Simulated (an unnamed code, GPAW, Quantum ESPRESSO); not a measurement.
# Monolayer T-SnO2: surface electronic structure

Wanted: the bands by layer, the work function or ionisation potential, and valence spectra of monolayer T-SnO2. Spin–orbit coupling is left out of the bands unless a step names it.

Main program and level: unnamed code, Quantum ESPRESSO 7.5 and GPAW 26.7.0; DFT, LDA, plane-wave PAW, default files, scalar-relativistic, in the first sound run; inputs show where later runs differ.

## Step 1: Starting point

The structure is trigonal, space group R-3m (No. 166). Conventional cell: a = 3.234 Å, b = 3.234 Å, c = 14.402 Å, α = 90.00°, β = 90.00°, γ = 120.00°. Sn has 6 O at 2.13 Å nearest. Nearest to O lie 3 Sn at 2.13 Å. Farther neighbours and most contacts between anions are not listed.

Coordinates:

```cif
data_structure
_symmetry_space_group_name_H-M 'R-3m:H'
_symmetry_Int_Tables_number 166
_cell_length_a 3.2342
_cell_length_b 3.2342
_cell_length_c 14.4018
_cell_angle_alpha 90.000
_cell_angle_beta 90.000
_cell_angle_gamma 120.000
_cell_volume 130.46
loop_
_atom_site_label
_atom_site_type_symbol
_atom_site_symmetry_multiplicity
_atom_site_Wyckoff_symbol
_atom_site_fract_x
_atom_site_fract_y
_atom_site_fract_z
_atom_site_occupancy
Sn1 Sn 3 b 0.66667 0.33333 0.83333 1
O1 O 6 c 0.00000 0.00000 0.76283 1
```

## Step 2: The crystal that the slab is cut from

The crystal itself, as given and without relaxation, is the reference for what the surface changes.

input.yaml

```yaml
crystal:
  lattice:
    - [1.6170930752, 0.9336291223, 4.800592584]
    - [-1.6170930752, 0.9336291223, 4.800592584]
    - [0.0, -1.8672582446, 4.800592584]
  atoms:
    - { symbol: Sn, position: [0.5, 0.5, 0.5] }
    - { symbol: O, position: [0.76283, 0.76283, 0.76283] }
    - { symbol: O, position: [0.23717, 0.23717, 0.23717] }
kpoints:
  mp_grid: { grid: [10, 10, 10] }
scf:
  occupations: { method: fermi_dirac, width: 0.02 }
  n_extra_bands: 12
hamiltonian:
  xc: lda
  pseudopotentials: { kind: paw }
output:
  forces: true
  stress: true
  efg: { contact_densities: true }
  dos:
    projected: true
    de: 0.05
    e_range: [-30, 12]
    nscf_kmesh: { grid: [14, 14, 14] }
```

Command:

```
$ dft run input.yaml --threads 4 --pin off --max-ram 12288MiB --backend cpu --events-out ev --progress --plain --runs-dir out
```

Numbers of over 12 decimals in the logs are rounded to 6 here.

Output:

```text
basis.fft_grid_basis auto: the FFT boxes are laid along the combinations [[1, 0, -1], [0, 1, -1], [0, 0, 1]] of the cell's own vectors, 3.234, 3.234 and 5.151 Å long. The dense box has 24×24×36 points. Along the cell's own vectors, as sized, it would have 36×36×36, 2.25 times as many. Of the 12 symmetry operations that the crystal satisfies within crystal.symmetry.tolerance (time reversal apart; of a slab, those that [...]
scf.n_extra_bands = 12 over 13 filled bands (N_el = 26.0): the run solves 25 bands
Sn: output.efg is read without spin–orbit coupling, which moves field gradients at and beside such atoms by some per cent and up to a factor of two; PAW files take it under magnetization.noncollinear and magnetization.spin_orbit
Engine: dft, x86_64-unknown-linux-gnu
Pseudopotentials: kind: paw
Pseudopotential: Sn, paw, valence charge 14, recommended cutoff 420 eV (normal), Sn.paw
Pseudopotential: O, paw, valence charge 6, recommended cutoff 420 eV (normal), O.paw
Functional definition: SPW92
  exchange = slater_x
  correlation = pw_c
Crystal: 3 atoms, lattice volume = 43.487 Å³
Basis set: ecut = 420 eV, 863 PW (Γ), FFT grids on a1−a3, a2−a3, a3
Bands: 25, of which v1, the nominal top of the filled ones, is band 13 counted from 1 (12 counted from 0)
Symmetry: 12 space group operations
Space group: R-3m (ITA 166), of the structure as read, at distance tolerance 3.5e-5 Å
k-points: 116 of 1000
Non-local potential: Sn, projectors of the file, l = 0: 2, l = 1: 2, l = 2: 2, l = 3: 2
Non-local potential: O, projectors of the file, l = 0: 2, l = 1: 2, l = 2: 1
PAW form: soft (Blöchl's): semilocal exchange-correlation on the pseudo side does not see the compensation charge
PAW frozen core: Sn, regenerated for the run's functional, and the local potential with it (the file was generated under x = pbe(κ = 0.804, μ = 0.219515), c = pbe(β = 0.066725))
PAW frozen core: O, regenerated for the run's functional, and the local potential with it (the file was generated under x = pbe(κ = 0.804, μ = 0.219515), c = pbe(β = 0.066725))
PAW one-centre angular grid: Sn, 590 points (default); XC on 64 Gauss nodes
PAW one-centre angular grid: O, 110 points (default); XC on 64 Gauss nodes
Initial density: superposition of atomic densities (neutral atoms: chi_scale 0, normalization atom), corrected by the library's trained network
Initial wavefunctions: pseudopotential atomic-orbital guess
Functional: x = slater, c = lda
SCF iter   1: F=—  HF=-6989.508366 eV  |F-HF|=—  |Δ(HF+E_count)|=         —  Δρ=1.69e-2  dr2=1.11e-1  ethr=1.77e-3  ⟨swp⟩=6.1  Hψ=14703  notcnv=0  defer=58
preconditioner: auto → none  [insulator: Δε(μ)=1.614 eV  Ē_g=25.669 eV  σ=0.020 eV  W_gap=1.00  n_scr=14 (ndim 8)  ℏωp=28.7 eV  f_vac=0.168  D(μ)=0.00/eV (n_scr^D=0)  ε∞_Penn≈2.3]
SCF iter   2: F=—  HF=-6989.485062 eV  |F-HF|=—  |Δ(HF+E_count)|=   2.33e-2  Δρ=1.03e-2  dr2=3.08e-2  ethr=4.26e-4  ⟨swp⟩=2.3  Hψ=5203  notcnv=0  defer=643
SCF iter   3: F=—  HF=-6989.475730 eV  |F-HF|=—  |Δ(HF+E_count)|=   9.33e-3  Δρ=1.99e-3  dr2=9.36e-4  ethr=1.19e-4  ⟨swp⟩=2.1  Hψ=3645  notcnv=0  defer=643
SCF iter   4: F=—  HF=-6989.475392 eV  |F-HF|=—  |Δ(HF+E_count)|=   3.38e-4  Δρ=4.34e-4  dr2=3.30e-5  ethr=3.60e-6  ⟨swp⟩=2.4  Hψ=3736  notcnv=0  defer=643
SCF iter   5: F=—  HF=-6989.475378 eV  |F-HF|=—  |Δ(HF+E_count)|=   1.38e-5  Δρ=3.47e-5  dr2=2.78e-7  ethr=1.27e-7  ⟨swp⟩=2.3  Hψ=3182  notcnv=0  defer=643
SCF iter   6: F=-6989.475378 eV  HF=-6989.475378 eV  |F-HF|=6.21e-9  |Δ(HF+E_count)|=   6.57e-9  Δρ=1.08e-5  dr2=1.82e-8  ethr=3.85e-10  ⟨swp⟩=8.8  Hψ=14799  notcnv=0
SCF 1 converged in 6 iterations: F = -6989.475378 eV  dr2 = 1.82e-8
  greatest PAW one-centre occupation: 0.997 electrons in one spin orbital (limit 2), on the Sn atom at site 0 (counted from 0), in its partial waves of l = 2
NSCF: frozen V_eff on 288 k-points
SCF converged after 6 iterations
Free energy (F): -6989.475378 eV
Harris-Foulkes:  -6989.475378 eV  (|F-HF|=6.21e-9)
Internal energy: -6989.475378 eV  (E = F + TS)
E sigma→0 (E₀):  -6989.475378 eV
Fermi energy:    6.631539 eV
--- Per-component energies (eV) ---
  E_band       = -141.053951
  E_kinetic    = 535.378371
  E_local      = -1983.106459  (includes V_loc(G=0)·N_el)
  E_nonlocal   = 74.337447
  E_hartree    = 978.314997
  E_xc         = -520.230749
  E_vxc        = -281.079915  (∫ρ·V_xc dr)
  E_paw        = -4298.294419  (= ΣΔE_a)
  E_vpaw       = -443.220384  (= ΣTr[D̂ρ^β])
  E_aug_tail   = 0.004890  (compensation charges beyond the density's cutoff)
  E_ewald      = -1776.498197
  E_core_change = 0.618741  (= ΣΔE_core)
  E_smearing   = -0.000000  (= −TS)
  E_closure    = -0.000000  (closes the sum)
  Σ components = -6989.475378   (vs F -6989.475378, Δ=0.00e0)
--- Forces (eV/Å), atoms counted from 1 ---
  atom   1  Sn    -0.00000000     0.00000000     0.00000000
  atom   2  O      0.00000000     0.00000000     0.67592870
  atom   3  O     -0.00000000    -0.00000000    -0.67592870
  max |Σ_I F_I| component: 1.11e-16 eV/Å
--- Stress (GPa, compression-positive) ---
      -10.023617       0.000000      -0.000000
       -0.000000     -10.023617       0.000000
       -0.000000       0.000000      -7.363608
  P = ⅓ Tr σ = -9.1369 GPa (-91.369 kbar)
--- PAW observables at the nuclei: V_zz in 10²¹ V/m², potentials from the cell's mean, atoms counted from 1 ---
  atom   1  Sn V_zz =   +12.413865   η = 0.0000   by run symmetry: allowed
            electrostatic potential = -8170.383843 V   contact ρ = 1231336.032349 e/Å³
  atom   2  O  V_zz =    -6.717126   η = 0.0000   by run symmetry: allowed
            electrostatic potential = -623.269184 V   contact ρ = 2127.307744 e/Å³
  atom   3  O  V_zz =    -6.717126   η = 0.0000   by run symmetry: allowed
            electrostatic potential = -623.269184 V   contact ρ = 2127.307744 e/Å³
--- Band table (eV; the first three rows and the last of 116) ---
  k-point 0: bands = [... 9 lower, 4.4185, 4.8113, 4.8113, 5.5850, 7.4776, 11.2130, 16.4689, 16.4689, ... 8 higher]
  k-point 1: bands = [... 9 lower, 4.1588, 4.5523, 4.9252, 5.6450, 8.1018, 11.6089, 15.5133, 16.6816, ... 8 higher]
  k-point 2: bands = [... 9 lower, 3.6832, 4.0498, 5.0334, 5.6351, 9.2797, 12.4723, 14.5218, 17.1936, ... 8 higher]
  k-point 115: bands = [... 9 lower, 4.3559, 4.3961, 4.8611, 4.8611, 8.7631, 11.1559, 16.6445, 16.6445, ... 8 higher]
```

Wall time 3.9 s (4 threads of AMD EPYC 7R13 (Zen 3), shared host); peak memory 0.5 GiB.

This step gave:

| Item | Value |
| --- | --- |
| free energy | -6989.4754 eV |
| Fermi energy | 6.632 eV |
| symmetry operations | 12 |
| pressure | -9.137 GPa |
| gap on the k-mesh | 1.770 eV |
| zero of energy | valence-band maximum |
| share of occupied states in no projected shell | 0.0049 of the occupied states in the window |

Simulated valence spectra by photon energy, shown to 13 eV, since a deeper line would dwarf them at some energies; the 100 % can be that line's tail at the edge; this run's widths, added to any smearing of the DOS itself: Gaussian 0.6 eV, Lorentzian 0.2 eV plus 0.03 an eV of depth. Intensity against binding energy, zero at the valence-band maximum; values in % of the maximum within 13 eV:

| binding energy (eV) | 21.2 eV | 150 eV | 1486.7 eV | 5414.7 eV | 8047.8 eV |
| --- | --- | --- | --- | --- | --- |
| -1 | 2.97 | 3.06 | 5.25 | 1.61 | 1.10 |
| 0 | 59.7 | 59.8 | 39.5 | 8.18 | 5.13 |
| 1 | 66.6 | 66.8 | 58.1 | 16.0 | 10.7 |
| 2 | 42.5 | 42.6 | 50.6 | 22.0 | 16.6 |
| 3 | 42.6 | 42.8 | 68.3 | 34.8 | 27.0 |
| 4 | 36.4 | 39.2 | 91.1 | 54.5 | 45.3 |
| 5 | 9.67 | 13.8 | 55.5 | 44.1 | 41.9 |
| 6 | 14.1 | 19.5 | 92.7 | 90.3 | 89.8 |
| 7 | 4.03 | 5.47 | 30.9 | 26.8 | 26.2 |
| 8 | 0.790 | 1.28 | 12.9 | 5.97 | 4.86 |
| 9 | 0.419 | 0.907 | 13.2 | 4.67 | 3.31 |
| 10 | 0.276 | 0.885 | 15.6 | 4.96 | 3.26 |
| 11 | 0.200 | 1.06 | 19.9 | 6.08 | 3.85 |
| 12 | - | 1.55 | 27.6 | 8.38 | 5.26 |

Maxima picked by a test of local sharpness, so broad peaks and shoulders can be missing; peaks within 0.45 eV of a curve's cut are left out. Valence peaks, by row:

| photon energy (eV) | binding energy (eV) | height (% of the maximum within 13 eV) | main shell | its share (%) |
| --- | --- | --- | --- | --- |
| 21.2 | 6.219 | 15.19 | O 2p | 99.51 |
| 21.2 | 3.019 | 42.69 | O 2p | 93.45 |
| 21.2 | 0.4688 | 100 | O 2p | 99.74 |
| 150 | 19.77 | 23.63 | Sn 4d | 60.89 |
| 150 | 16.37 | 36.29 | O 2s | 95.92 |
| 150 | 15.02 | 53.61 | O 2s | 97.68 |
| 150 | 6.219 | 20.72 | O 2p | 72.57 |
| 150 | 3.069 | 42.94 | O 2p | 92.29 |
| 150 | 0.4688 | 100 | O 2p | 99.23 |
| 1487 | 19.62 | 4472 | Sn 4d | 99.09 |
| 1487 | 15.02 | 471.1 | O 2s | 58.02 |
| 1487 | 6.219 | 100 | Sn 5s | 69.87 |
| 1487 | 3.919 | 91.91 | Sn 5p | 34.32 |
| 1487 | 1.469 | 56.38 | O 2p | 34.69 |
| 1487 | 0.5688 | 72.07 | O 2p | 49.09 |
| 5415 | 19.62 | 1108 | Sn 4d | 98.34 |
| 5415 | 16.77 | 132.3 | O 2s | 48.96 |
| 5415 | 15.02 | 163.9 | O 2s | 64.45 |
| 5415 | 6.219 | 100 | Sn 5s | 90.92 |
| 5415 | 4.019 | 54.56 | Sn 5p | 45.35 |
| 8048 | 19.62 | 595.8 | Sn 4d | 97.66 |
| 8048 | 16.77 | 92.2 | O 2s | 49.36 |
| 8048 | 15.02 | 109.9 | O 2s | 67.52 |
| 8048 | 6.269 | 100 | Sn 5s | 94.21 |
| 8048 | 4.069 | 45.49 | Sn 5p | 41.83 |

The spectra weight each projected shell by its atomic cross section (Dirac–Hartree–Slater) and angular factor, for linear light with the analyser at 30° from the polarisation. Broadening, on top of any smearing of the DOS itself: a Gaussian of 0.6 eV and a Lorentzian of 0.2 eV plus 0.03 times the binding energy (full widths), Fermi edge at 300 K. Curves are cut 10 eV under the photon energy, above any shell that the free atom's threshold puts out of reach, or at the lower edge of the window: 11.2 eV at 21.2 eV, 21.9 eV at 150 eV, 21.9 eV at 1486.7 eV, 21.9 eV at 5414.7 eV and 21.9 eV at 8047.8 eV. Dipole terms alone, which is rough above 3 keV; no background, satellites or final-state effects.

Share of each shell in the spectrum's area (%), by photon energy:

| shell | 21.2 eV | 150 eV | 1486.7 eV | 5414.7 eV | 8047.8 eV |
| --- | --- | --- | --- | --- | --- |
| Sn 5s | 0.0 | 1.3 | 1.7 | 7.9 | 13.5 |
| Sn 5p | 3.0 | 0.4 | 1.4 | 4.2 | 5.5 |
| Sn 4d | 0.0 | 5.6 | 86.1 | 74.4 | 65.5 |
| O 2s | 0.0 | 35.7 | 9.7 | 13.2 | 15.3 |
| O 2p | 97.0 | 56.9 | 1.1 | 0.3 | 0.3 |

[end of part 1 of 7]

[Logs are printed without paths, hosts, clocks, repeated set-up lines and the standing remarks that a program may print on its own settings, such as how far it seeks lower states.]

[Hosts, paths, dates, database ids (printed as entryN), source tags and the programs' standing remarks are cut or masked in the printed files.]

[Maps of the electrostatic potential energy from the unnamed code leave out the sawtooth potential of an applied field or a dipole correction, so their vacuum need not be flat; work functions include it.]
